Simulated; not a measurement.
Wanted: a high index with no absorption in the visible (onset over 3.2 eV), as computed with an electronic-structure code, PBE, independent particles, without spin-orbit coupling.

Problem. Which candidate fits best?
A. BaTiO3 (Pm-3m)
B. HfO2 (Fm-3m)
C. C (Fd-3m)
D. GaAs (F-43m)
E. PbS (Fm-3m)

Solution. C. C: onset 5.59 eV, n(1550 nm) = 2.45, ε∞ 5.96; PbS: onset 0.57 eV, n(1550 nm) = 4.39, ε∞ 17.87; BaTiO3: onset 1.93 eV, n(1550 nm) = 2.65, ε∞ 6.83; HfO2: onset 4.35 eV, n(1550 nm) = 2.35, ε∞ 5.49; GaAs: onset 0.70 eV, n(1550 nm) = 3.91, ε∞ 14.19. Onset means α over 10⁴ cm⁻¹ along the first axis, or the direct gap if that lies higher, at a semilocal gap, which is as a rule too small; an indirect gap lets a real crystal absorb weakly lower down.

Measured cost of this study's runs, whether or not they are used above (PBE, cutoff 420 eV), on shared hosts:

| run | formula | atoms | k-mesh | dense mesh | hardware | wall time |
| --- | --- | --- | --- | --- | --- | --- |
| SCF and bands | PbS | 2 | 7×7×7 | – | 4 threads of AMD EPYC 9R14 (Zen 4) | 5 s |
| SCF and optical response | PbS | 2 | 7×7×7 | 8×8×8 | 4 threads of AMD EPYC 9R14 (Zen 4) | 3.6 s |
| SCF and bands | BaTiO3 | 5 | 6×6×6 | – | 4 threads of Intel Xeon Platinum 8488C (Sapphire Rapids) | 2 s |
| SCF and optical response | BaTiO3 | 5 | 6×6×6 | 6×6×6 | 4 threads of Intel Xeon Platinum 8488C (Sapphire Rapids) | 9.5 s |
| SCF and bands | HfO2 | 3 | 8×8×8 | – | 4 threads of Arm Neoverse V2 | 1.2 s |
| SCF and optical response | HfO2 | 3 | 8×8×8 | 8×8×8 | 4 threads of Arm Neoverse V2 | 5.5 s |
| SCF and bands | C | 2 | 11×11×11 | – | 4 threads of Arm Neoverse V2 | 0.31 s |
| SCF and optical response | C | 2 | 11×11×11 | 14×14×14 | 4 threads of Arm Neoverse V2 | 2 s |
| SCF and bands | GaAs | 2 | 7×7×7 | – | 4 threads of Arm Neoverse V1 | 1.2 s |
| SCF and optical response | GaAs | 2 | 7×7×7 | 8×8×8 | 4 threads of Arm Neoverse V1 | 6.5 s |
